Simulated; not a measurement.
**B_Mg in MgO (Fm-3m), charge −1**

One charge state (−1) of a substitutional impurity in MgO (Fm-3m), run in a cell of 54 host atoms with 1 Mg taken out and 1 B put in.

Program: an electronic-structure code. Level of theory: plane-wave PAW DFT, r2SCAN; relaxation and single points of a defect supercell at fixed charge in a uniform background. Results are calculated unless marked as measured.

### Step 1. The starting structure

The cell holds 54 atoms: 26 Mg, 27 O and 1 B. Cell: a = 8.925 Å, b = 8.925 Å, c = 8.925 Å, α = 60.0°, β = 60.0°, γ = 60.0°. It derives from MgO (space group Fm-3m). Nearest the centre at fractional (0.667, 0.667, 0.333): B51 at 0.00 Å, O28 at 2.10 Å, O44 at 2.10 Å, O32 at 2.10 Å, O34 at 2.10 Å, O46 at 2.10 Å, O50 at 2.10 Å, Mg9 at 2.98 Å. The cell carries charge −1.

Structure file:

```xyz
54
Lattice="0.0000 6.3112 6.3112 6.3112 0.0000 6.3112 6.3112 6.3112 0.0000" Properties=species:S:1:pos:R:3 pbc="T T T"
Mg    0.0000    0.0000    0.0000
O     2.1037    2.1037    2.1037
Mg    2.1037    2.1037    0.0000
O     4.2075    4.2075    2.1037
Mg    4.2075    4.2075    0.0000
O     6.3112    6.3112    2.1037
Mg    2.1037    0.0000    2.1037
O     4.2075    2.1037    4.2075
Mg    4.2075    2.1037    2.1037
O     6.3112    4.2075    4.2075
Mg    6.3112    4.2075    2.1037
O     8.4150    6.3112    4.2075
Mg    4.2075    0.0000    4.2075
O     6.3112    2.1037    6.3112
Mg    6.3112    2.1037    4.2075
O     8.4150    4.2075    6.3112
Mg    8.4150    4.2075    4.2075
O    10.5187    6.3112    6.3112
Mg    0.0000    2.1037    2.1037
O     2.1037    4.2075    4.2075
Mg    2.1037    4.2075    2.1037
O     4.2075    6.3112    4.2075
Mg    4.2075    6.3112    2.1037
O     6.3112    8.4150    4.2075
Mg    2.1037    2.1037    4.2075
O     4.2075    4.2075    6.3112
Mg    4.2075    4.2075    4.2075
O     6.3112    6.3112    6.3112
Mg    6.3112    6.3112    4.2075
O     8.4150    8.4150    6.3112
Mg    4.2075    2.1037    6.3112
O     6.3112    4.2075    8.4150
Mg    6.3112    4.2075    6.3112
O     8.4150    6.3112    8.4150
Mg    8.4150    6.3112    6.3112
O    10.5187    8.4150    8.4150
Mg    0.0000    4.2075    4.2075
O     2.1037    6.3112    6.3112
Mg    2.1037    6.3112    4.2075
O     4.2075    8.4150    6.3112
Mg    4.2075    8.4150    4.2075
O     6.3112   10.5187    6.3112
Mg    2.1037    4.2075    6.3112
O     4.2075    6.3112    8.4150
Mg    4.2075    6.3112    6.3112
O     6.3112    8.4150    8.4150
Mg    6.3112    8.4150    6.3112
O     8.4150   10.5187    8.4150
Mg    4.2075    4.2075    8.4150
O     6.3112    6.3112   10.5187
B     6.3112    6.3112    8.4150
O     8.4150    8.4150   10.5187
Mg    8.4150    8.4150    8.4150
O    10.5187   10.5187   10.5187
```

Known beforehand: the electronic dielectric constant, 3.24, and the static one, 10.37, from a response run on this crystal (DFPT, PBEsol) at that run's own cell.

The cell's shortest repeat is 8.9 Å.

### Step 2. Geometry, r2SCAN

Random displacements of about 0.05 Å break the site symmetry at the start, so that the relaxation can reach a distorted minimum if there is one. Forces are taken at one point at (¼, ¼, ¼). The cell holds 1 electron more than the neutral one, with a uniform background that keeps it neutral on the whole.

Contents of qm1.relax/input.yaml:

```yaml
crystal:
  lattice:
    - [0.0, 2.10374764, 2.10374764]
    - [2.10374764, 0.0, 2.10374764]
    - [2.10374764, 2.10374764, 0.0]
  atoms:
    - { symbol: Mg, position: [0.0, 0.0, 0.0] }
    - { symbol: O, position: [0.5, 0.5, 0.5] }
  supercell: [3, 3, 3]
  defects: [{ substitution: { at: 50, symbol: B } }]
total_charge: -1
basis:
  ecutwfc: 500
  xc_grid: 2
hamiltonian:
  xc: r2scan
  pseudopotentials: { kind: paw, paw: { folder: soft_1 } }
kpoints:
  mp_grid: { grid: [1, 1, 1], shift: [0.25, 0.25, 0.25] }
scf:
  occupations: { method: fixed }
  max_iter: 80
output:
  forces: true
  charged_corrections: { epsilon: 3.24, static_epsilon: 10.37 }
relax:
  f_tol: 0.02
  max_steps: 80
  random_displacement: { amplitude: 0.05, seed: 9708 }
checkpoint:
  write: "../qm1.relax.run"
  compress: false
  write_wavefunctions: true
  write_every: 100000
```

Launch:

```console
$ dft run input.yaml --threads 4 --pin off --max-ram 7536MiB --backend cpu --events-out ev --progress --plain --runs-dir out
```

Numbers of over 12 decimals in the logs are rounded to 6 here.

The log of the run:

```text
[... repeated set-up lines and file paths are left out, and long positions are rounded to six places ...]
Engine: dft, aarch64-unknown-linux-gnu
Pseudopotentials: kind: paw
Pseudopotential: Mg, paw, valence charge 10, recommended cutoff 500 eV (meta_gga), soft_1/Mg.paw
Pseudopotential: O, paw, valence charge 6, recommended cutoff 500 eV (meta_gga), soft_1/O.paw
Pseudopotential: B, paw, valence charge 3, recommended cutoff 500 eV (meta_gga), soft_1/B.paw
Functional definition: r2SCAN
  parameter k0 = 0.174
  parameter k1 = 0.065
  parameter a1 = 4.9479
  exchange = r2scan_x(k0 = k0, k1 = k1, a1 = a1)
  correlation = r2scan_c
Crystal: 54 atoms, lattice volume = 502.776 Å³
Basis set: ecut = 500 eV, 12675 PW (Γ), exchange–correlation on 144×144×144 points (8 copies of the dense FFT grid, shifted against one another)
Bands: 267, of which v1, the nominal top of the filled ones, is band 213 counted from 1 (212 counted from 0)
Symmetry: 1 space group operations
k-points: 1
Non-local potential: Mg, projectors of the file, l = 0: 3, l = 1: 2, l = 2: 1
Non-local potential: O, projectors of the file, l = 0: 2, l = 1: 2, l = 2: 1
Non-local potential: B, projectors of the file, l = 0: 2, l = 1: 2, l = 2: 1
PAW form: soft (Blöchl's): semilocal exchange-correlation on the pseudo side does not see the compensation charge
PAW frozen core: Mg, regenerated for the run's functional (the file was generated under x = pbe(κ = 0.804, μ = 0.219515), c = pbe(β = 0.066725))
PAW frozen core: O, regenerated for the run's functional (the file was generated under x = pbe(κ = 0.804, μ = 0.219515), c = pbe(β = 0.066725))
PAW frozen core: B, regenerated for the run's functional (the file was generated under x = pbe(κ = 0.804, μ = 0.219515), c = pbe(β = 0.066725))
PAW one-centre angular grid: Mg, 302 points (default); XC on 224 Gauss nodes
PAW one-centre angular grid: O, 302 points (default); XC on 160 Gauss nodes
PAW one-centre angular grid: B, 302 points (default); XC on 223 of its mesh's 2233 points in the sphere
Initial density: superposition of atomic densities (chi_scale 0.1, normalization cell, long waves kept (reshape's long-wave potential 0.22 eV rms))
Initial wavefunctions: pseudopotential atomic-orbital guess
Functional: x = r2scan, c = r2scan; τ floored in thin density (d = 2e-4 eV/Å³)
SCF iter   1: F=—  HF=-65652.481461 eV  |F-HF|=—  |Δ(HF+E_count)|=         —  Δρ=7.53e-2  dr2=2.06e1  dr2_τ=1.94e0  ethr=3.10e-3  ⟨swp⟩=4.0  Hψ=767  notcnv=0  defer=52
preconditioner: auto → Resta (q_TF=auto, 2.654 Å⁻¹)  ε∞=3.1  [insulator: Δε(μ)=1.369 eV  Ē_g=16.963 eV  n_scr=168 (ndim 8)  ℏωp=24.5 eV  f_vac=0.000  ε∞_Penn≈3.1]
SCF iter   2: F=—  HF=-65658.997460 eV  |F-HF|=—  |Δ(HF+E_count)|=    6.52e0  Δρ=3.91e-2  dr2=4.81e0  dr2_τ=2.90e-1  ethr=3.10e-3  ⟨swp⟩=2.0  Hψ=476  notcnv=0  defer=49
SCF iter   3: F=—  HF=-65662.005210 eV  |F-HF|=—  |Δ(HF+E_count)|=    3.01e0  Δρ=1.58e-2  dr2=7.88e-1  dr2_τ=8.35e-2  ethr=1.13e-3  ⟨swp⟩=2.0  Hψ=382  notcnv=0  defer=46
SCF iter   4: F=—  HF=-65662.601444 eV  |F-HF|=—  |Δ(HF+E_count)|=   5.96e-1  Δρ=5.06e-3  dr2=9.16e-2  dr2_τ=1.39e-2  ethr=1.85e-4  ⟨swp⟩=2.0  Hψ=333  notcnv=0  defer=51
SCF iter   5: F=—  HF=-65662.609481 eV  |F-HF|=—  |Δ(HF+E_count)|=   8.04e-3  Δρ=1.51e-3  dr2=7.34e-3  dr2_τ=1.13e-3  ethr=2.15e-5  ⟨swp⟩=2.0  Hψ=377  notcnv=0  defer=52
SCF iter   6: F=—  HF=-65662.612631 eV  |F-HF|=—  |Δ(HF+E_count)|=   3.15e-3  Δρ=3.57e-4  dr2=3.60e-4  dr2_τ=2.62e-5  ethr=1.72e-6  ⟨swp⟩=2.0  Hψ=315  notcnv=0  defer=52
SCF iter   7: F=—  HF=-65662.613223 eV  |F-HF|=—  |Δ(HF+E_count)|=   5.92e-4  Δρ=1.75e-4  dr2=1.14e-4  dr2_τ=1.28e-5  ethr=8.44e-8  ⟨swp⟩=2.0  Hψ=331  notcnv=0  defer=52
SCF iter   8: F=-65662.613212 eV  HF=-65662.613210 eV  |F-HF|=1.89e-6  |Δ(HF+E_count)|=   1.31e-5  Δρ=2.21e-5  dr2=1.38e-6  dr2_τ=1.99e-7  ethr=2.35e-9  ⟨swp⟩=3.0  Hψ=833  notcnv=0
SCF 1 converged in 8 iterations: F = -65662.613212 eV  dr2 = 1.38e-6
  greatest PAW one-centre occupation: 1.000 electrons in one spin orbital (limit 2), on the Mg atom at site 10 (counted from 0), in its partial waves of l = 0
relax step   1: F+E_penalty+E_count = -65662.61321207 eV  Δ(F+E_penalty+E_count) = +0.000e0 eV  max|allowed force component| = 1.913e0 eV/Å  Δτ_max = 0.0000 Å  (8 SCF iters, dr2 threshold 1.00e-5 eV, accepted)
[... the SCF cycles and remarks between the steps are left out from here to the last step ...]
relax step   2: F+E_penalty+E_count = -65663.82965795 eV  Δ(F+E_penalty+E_count) = -1.216e0 eV  max|allowed force component| = 1.174e0 eV/Å  Δτ_max = 0.0946 Å  (6 SCF iters, dr2 threshold 1.00e-4 eV, accepted)
relax step   3: F+E_penalty+E_count = -65664.34539316 eV  Δ(F+E_penalty+E_count) = -5.157e-1 eV  max|allowed force component| = 3.574e-1 eV/Å  Δτ_max = 0.1020 Å  (6 SCF iters, dr2 threshold 8.61e-5 eV, accepted)
relax step   4: F+E_penalty+E_count = -65664.38535356 eV  Δ(F+E_penalty+E_count) = -3.996e-2 eV  max|allowed force component| = 1.735e-1 eV/Å  Δτ_max = 0.0906 Å  (6 SCF iters, dr2 threshold 1.18e-5 eV, accepted)
relax step   5: F+E_penalty+E_count = -65664.46017020 eV  Δ(F+E_penalty+E_count) = -7.482e-2 eV  max|allowed force component| = 3.127e-1 eV/Å  Δτ_max = 0.1953 Å  (7 SCF iters, dr2 threshold 2.79e-6 eV, accepted)
relax step   6: F+E_penalty+E_count = -65664.57818846 eV  Δ(F+E_penalty+E_count) = -1.180e-1 eV  max|allowed force component| = 6.544e-1 eV/Å  Δτ_max = 0.1956 Å  (7 SCF iters, dr2 threshold 2.30e-5 eV, accepted)
relax step   7: F+E_penalty+E_count = -65664.46659578 eV  Δ(F+E_penalty+E_count) = +1.116e-1 eV  max|allowed force component| = 3.262e0 eV/Å  Δτ_max = 0.1949 Å  (6 SCF iters, dr2 threshold 1.00e-4 eV, rejected (line search))
relax step   8: F+E_penalty+E_count = -65664.81178660 eV  Δ(F+E_penalty+E_count) = -2.336e-1 eV  max|allowed force component| = 5.112e-1 eV/Å  Δτ_max = 0.0974 Å  (8 SCF iters, accepted)
relax step   9: F+E_penalty+E_count = -65664.94691956 eV  Δ(F+E_penalty+E_count) = -1.351e-1 eV  max|allowed force component| = 2.614e-1 eV/Å  Δτ_max = 0.1000 Å  (6 SCF iters, dr2 threshold 1.00e-4 eV, accepted)
relax step  10: F+E_penalty+E_count = -65664.97288006 eV  Δ(F+E_penalty+E_count) = -2.596e-2 eV  max|allowed force component| = 1.335e-1 eV/Å  Δτ_max = 0.0528 Å  (5 SCF iters, dr2 threshold 1.79e-5 eV, accepted)
relax step  11: F+E_penalty+E_count = -65664.97599059 eV  Δ(F+E_penalty+E_count) = -3.111e-3 eV  max|allowed force component| = 1.318e-2 eV/Å  Δτ_max = 0.0151 Å  (4 SCF iters, dr2 threshold 4.65e-6 eV, accepted)
iter 1 solved again at ethr=8.45e-10 eV; its pass at ethr=3.10e-3 eV (dr2=3.60e-6 eV) is discarded
SCF iter   1: F=—  HF=-65664.975990 eV  |F-HF|=—  |Δ(HF+E_count)|=         —  Δρ=3.42e-5  dr2=3.60e-6  dr2_τ=4.44e-7  ethr=8.45e-10  ⟨swp⟩=1.0  Hψ=645  notcnv=0  defer=47
SCF iter   2: F=—  HF=-65664.975991 eV  |F-HF|=—  |Δ(HF+E_count)|=   9.45e-7  Δρ=1.74e-5  dr2=9.47e-7  dr2_τ=6.95e-8  ethr=8.45e-10  ⟨swp⟩=2.0  Hψ=331  notcnv=0  defer=47
SCF iter   3: F=—  HF=-65664.975992 eV  |F-HF|=—  |Δ(HF+E_count)|=   4.26e-7  Δρ=7.15e-6  dr2=2.04e-7  dr2_τ=2.44e-8  ethr=2.22e-10  ⟨swp⟩=2.0  Hψ=331  notcnv=0  defer=47
SCF iter   4: F=-65664.975992 eV  HF=-65664.975992 eV  |F-HF|=2.18e-10  |Δ(HF+E_count)|=   5.40e-8  Δρ=1.41e-6  dr2=1.04e-8  dr2_τ=4.17e-10  ethr=2.35e-11  ⟨swp⟩=4.0  Hψ=806  notcnv=0
SCF 12 converged in 4 iterations: F = -65664.975992 eV  dr2 = 1.04e-8
relax step  12: F+E_penalty+E_count = -65664.97599168 eV  Δ(F+E_penalty+E_count) = -1.083e-6 eV  max|allowed force component| = 1.301e-2 eV/Å  Δτ_max = 0.0000 Å  (4 SCF iters, accepted)
NSCF: frozen V_eff on 1 k-points
the band table was solved once a step of the walk had ended and its energy, with any forces and stress, was formed, with the checks that follow a solve (1115 applications of the Hamiltonian). They found nothing against the state; [...]
iter 1 solved again at ethr=2.45e-12 eV; its pass at ethr=3.10e-3 eV (dr2=1.04e-8 eV) is discarded
SCF iter   1: F=—  HF=-65664.975992 eV  |F-HF|=—  |Δ(HF+E_count)|=         —  Δρ=1.41e-6  dr2=1.04e-8  dr2_τ=4.18e-10  ethr=2.45e-12  ⟨swp⟩=2.0  Hψ=803  notcnv=0
SCF iter   2: F=-65664.975992 eV  HF=-65664.975992 eV  |F-HF|=6.55e-10  |Δ(HF+E_count)|=   1.00e-9  Δρ=8.12e-7  dr2=3.91e-9  dr2_τ=8.89e-11  ethr=2.45e-12  ⟨swp⟩=3.0  Hψ=593  notcnv=0
SCF 13 converged in 2 iterations: F = -65664.975992 eV  dr2 = 3.91e-9
NSCF: frozen V_eff on 1 k-points
the band table was solved once a step of the walk had ended and its energy, with any forces and stress, was formed, with the checks that follow a solve (785 applications of the Hamiltonian). They found nothing against the state; [...]
SCF converged after 2 iterations
Free energy (F): -65664.975992 eV
Harris-Foulkes:  -65664.975992 eV  (|F-HF|=6.55e-10)
Internal energy: -65664.975992 eV  (E = F + TS)
E sigma→0 (E₀):  -65664.975992 eV
Fermi energy:    12.053099 eV
--- Per-component energies (eV) ---
  E_band       = -8186.682792
  E_kinetic    = 6594.618257
  E_local      = -45116.061315  (includes V_loc(G=0)·N_el)
  E_nonlocal   = 6479.367674
  E_hartree    = 15095.626168
  E_xc         = -2678.685702
  E_vxc        = -3854.673059  (∫ρ·V_xc dr)
  E_paw        = -12443.984551  (= ΣΔE_a)
  E_vpaw       = -2726.785465  (= ΣTr[D̂ρ^β])
  E_aug_tail   = 0.007020  (compensation charges beyond the density's cutoff)
  E_vtau       = 245.591701  (kinetic-family band-sum trace: ∫τ·v_τ [+ j·A + Jᵃ·Aᵃ] dr)
  E_ewald      = -33594.301279
  E_core_change = -1.562262  (= ΣΔE_core)
  E_smearing   = -0.000000  (= −TS)
  E_closure    = -0.000000  (closes the sum)
  E_deformation_potential = -18.125463  (in the stress; not in F)
  Σ components = -65664.975992   (vs F -65664.975992, Δ=0.00e0)
--- Forces (eV/Å), atoms counted from 1 ---
  atom   1  Mg    -0.00181476    -0.00160705    -0.00572289
  atom   2  O     -0.00355783     0.00071369     0.00096972
  [... 25 atoms left out ...]
  atom  28  O     -0.00094614     0.00637275     0.00626401
  [... 3 atoms left out ...]
  atom  32  O      0.00209788     0.00733247    -0.00150689
  [... 1 atom left out ...]
  atom  34  O     -0.00689001    -0.00069248    -0.00797137
  atom  35  Mg     0.00057605    -0.00090304     0.00379182
  [... 8 atoms left out ...]
  atom  44  O     -0.01322715     0.00019018     0.00369081
  [... 1 atom left out ...]
  atom  46  O      0.00343598    -0.00300133    -0.00192369
  atom  47  Mg    -0.00199586     0.00351166     0.00324352
  [... 2 atoms left out ...]
  atom  50  O     -0.00298013     0.00111411     0.00869631
  atom  51  B     -0.00121122    -0.00156905     0.00740613
  [... 1 atom left out ...]
  atom  53  Mg    -0.00428021     0.00367629    -0.00013171
  [... 1 atom left out ...]
  max |Σ_I F_I| component: 1.23e-2 eV/Å
--- Charged-cell corrections in eV (Makov–Payne, q = -1.000 e, ε = 10.370) ---
  F (periodic)     = -65664.975992  (uncorrected; the corrections below are reported, never added to it)
  E_corr1          = +0.252188  (monopole, q²α_M/2εL)
  F Makov-Payne    = -65664.723804  (F + E_corr1; no measured alignment; for a localised charge, not one spread in a band: unchecked)
  no potential alignment in this run, which stands beside a crystal: run the host's input off dft write-host-input, and read the two finished runs by dft place-levels (neither reads a slab, a wire or a sheet, whose cell leaves a vacuum)
--- Band table (eV) ---
  k-point 0: bands = ["-67.8061", "-67.8048", "-67.6502", "-67.6492", [... 259 left out ...] "21.0871", "21.1012", "21.2109", "21.2703"]
--- Relaxed structure (12 steps of the walk, 11 accepted, 0 SCFs on fresh bases) ---
  F+E_penalty+E_count = -65664.97599168 eV   max|allowed force component| = 1.301e-2 eV/Å
  atoms:
    - { symbol: Mg, position: [0.005184, 0.001892, -0.005156] }
    - { symbol: O, position: [0.166706, 0.167813, 0.163958] }
    [... 25 atoms left out ...]
    - { symbol: O, position: [0.501238, 0.527509, 0.499555] }
    [... 3 atoms left out ...]
    - { symbol: O, position: [0.480596, 0.851817, 0.148606] }
    [... 1 atom left out ...]
    - { symbol: O, position: [0.500556, 0.805573, 0.498529] }
    - { symbol: Mg, position: [0.317365, 0.666497, 0.682646] }
    [... 8 atoms left out ...]
    - { symbol: O, position: [0.852481, 0.482763, 0.147738] }
    [... 1 atom left out ...]
    - { symbol: O, position: [0.851363, 0.481218, 0.519359] }
    - { symbol: Mg, position: [0.675087, 0.332048, 0.669709] }
    [... 2 atoms left out ...]
    - { symbol: O, position: [0.852245, 0.850238, 0.147512] }
    - { symbol: B, position: [0.601180, 0.666386, 0.398802] }
    [... 1 atom left out ...]
    - { symbol: Mg, position: [0.675159, 0.656235, 0.669748] }
    [... 1 atom left out ...]
```

Elapsed: 2.2 min, on 4 threads of Arm Neoverse V1, shared host; peak memory 1.5 GiB; 8.2 min of CPU time.

Relaxation path:

```tsv
step	energy less that of the first step (eV)	largest force component (eV/Å)
1	0.0000	1.9125
2	-1.2164	1.1738
3	-1.7322	0.3574
4	-1.7721	0.1735
5	-1.8470	0.3127
6	-1.9650	0.6544
7	-1.8534	3.2622
8	-2.1986	0.5112
9	-2.3337	0.2614
10	-2.3597	0.1335
11	-2.3628	0.0132
12	-2.3628	0.0130
```

Relaxation step 7 was tried and not accepted.

The atoms that moved most (Å, from the sites as typed, ahead of the random displacement, the mean shift of all atoms taken out):

```tsv
atom	dx	dy	dz	length
B51	0.414	0.000	-0.416	0.587
O28	0.173	0.005	0.181	0.251
O34	-0.182	-0.006	-0.172	0.250
O32	0.005	-0.236	-0.006	0.237
O46	0.006	0.236	-0.005	0.236
O44	-0.226	0.001	0.012	0.226
O50	-0.012	-0.002	0.226	0.226
Mg35	0.102	0.000	-0.102	0.145
```

The largest force component ends at 0.0130 eV/Å, within the tolerance of 0.02 eV/Å. The energy fell by 2.36 eV, counted from the randomly displaced start.

Neighbours of B51 at the end:

```tsv
atom	distance (Å)
O28	1.526
O34	1.527
O46	2.410
O32	2.411
Mg35	2.533
Mg47	2.756
Mg21	2.757
Mg33	2.758
Mg53	2.759
O44	2.776
O50	2.778
```

Among the atoms that came to bonding distance: O28–B51 1.53 Å (from 2.10); O34–B51 1.53 Å (from 2.10).

(Continued in part 2 of 2.)

[Logs are printed without paths, hosts, clocks, repeated set-up lines and the standing remarks that a program may print on its own settings, such as how far it seeks lower states.]

[Hosts, paths, dates, database ids (printed as entryN), source tags and the programs' standing remarks are cut or masked in the printed files.]

[A defect's name tells the site on which it was built; relaxed atoms can leave that site.]

[For some hosts the program warned that the k-mesh of the response run may be too coarse for force constants and the static dielectric constant; such warnings are not shown here.]
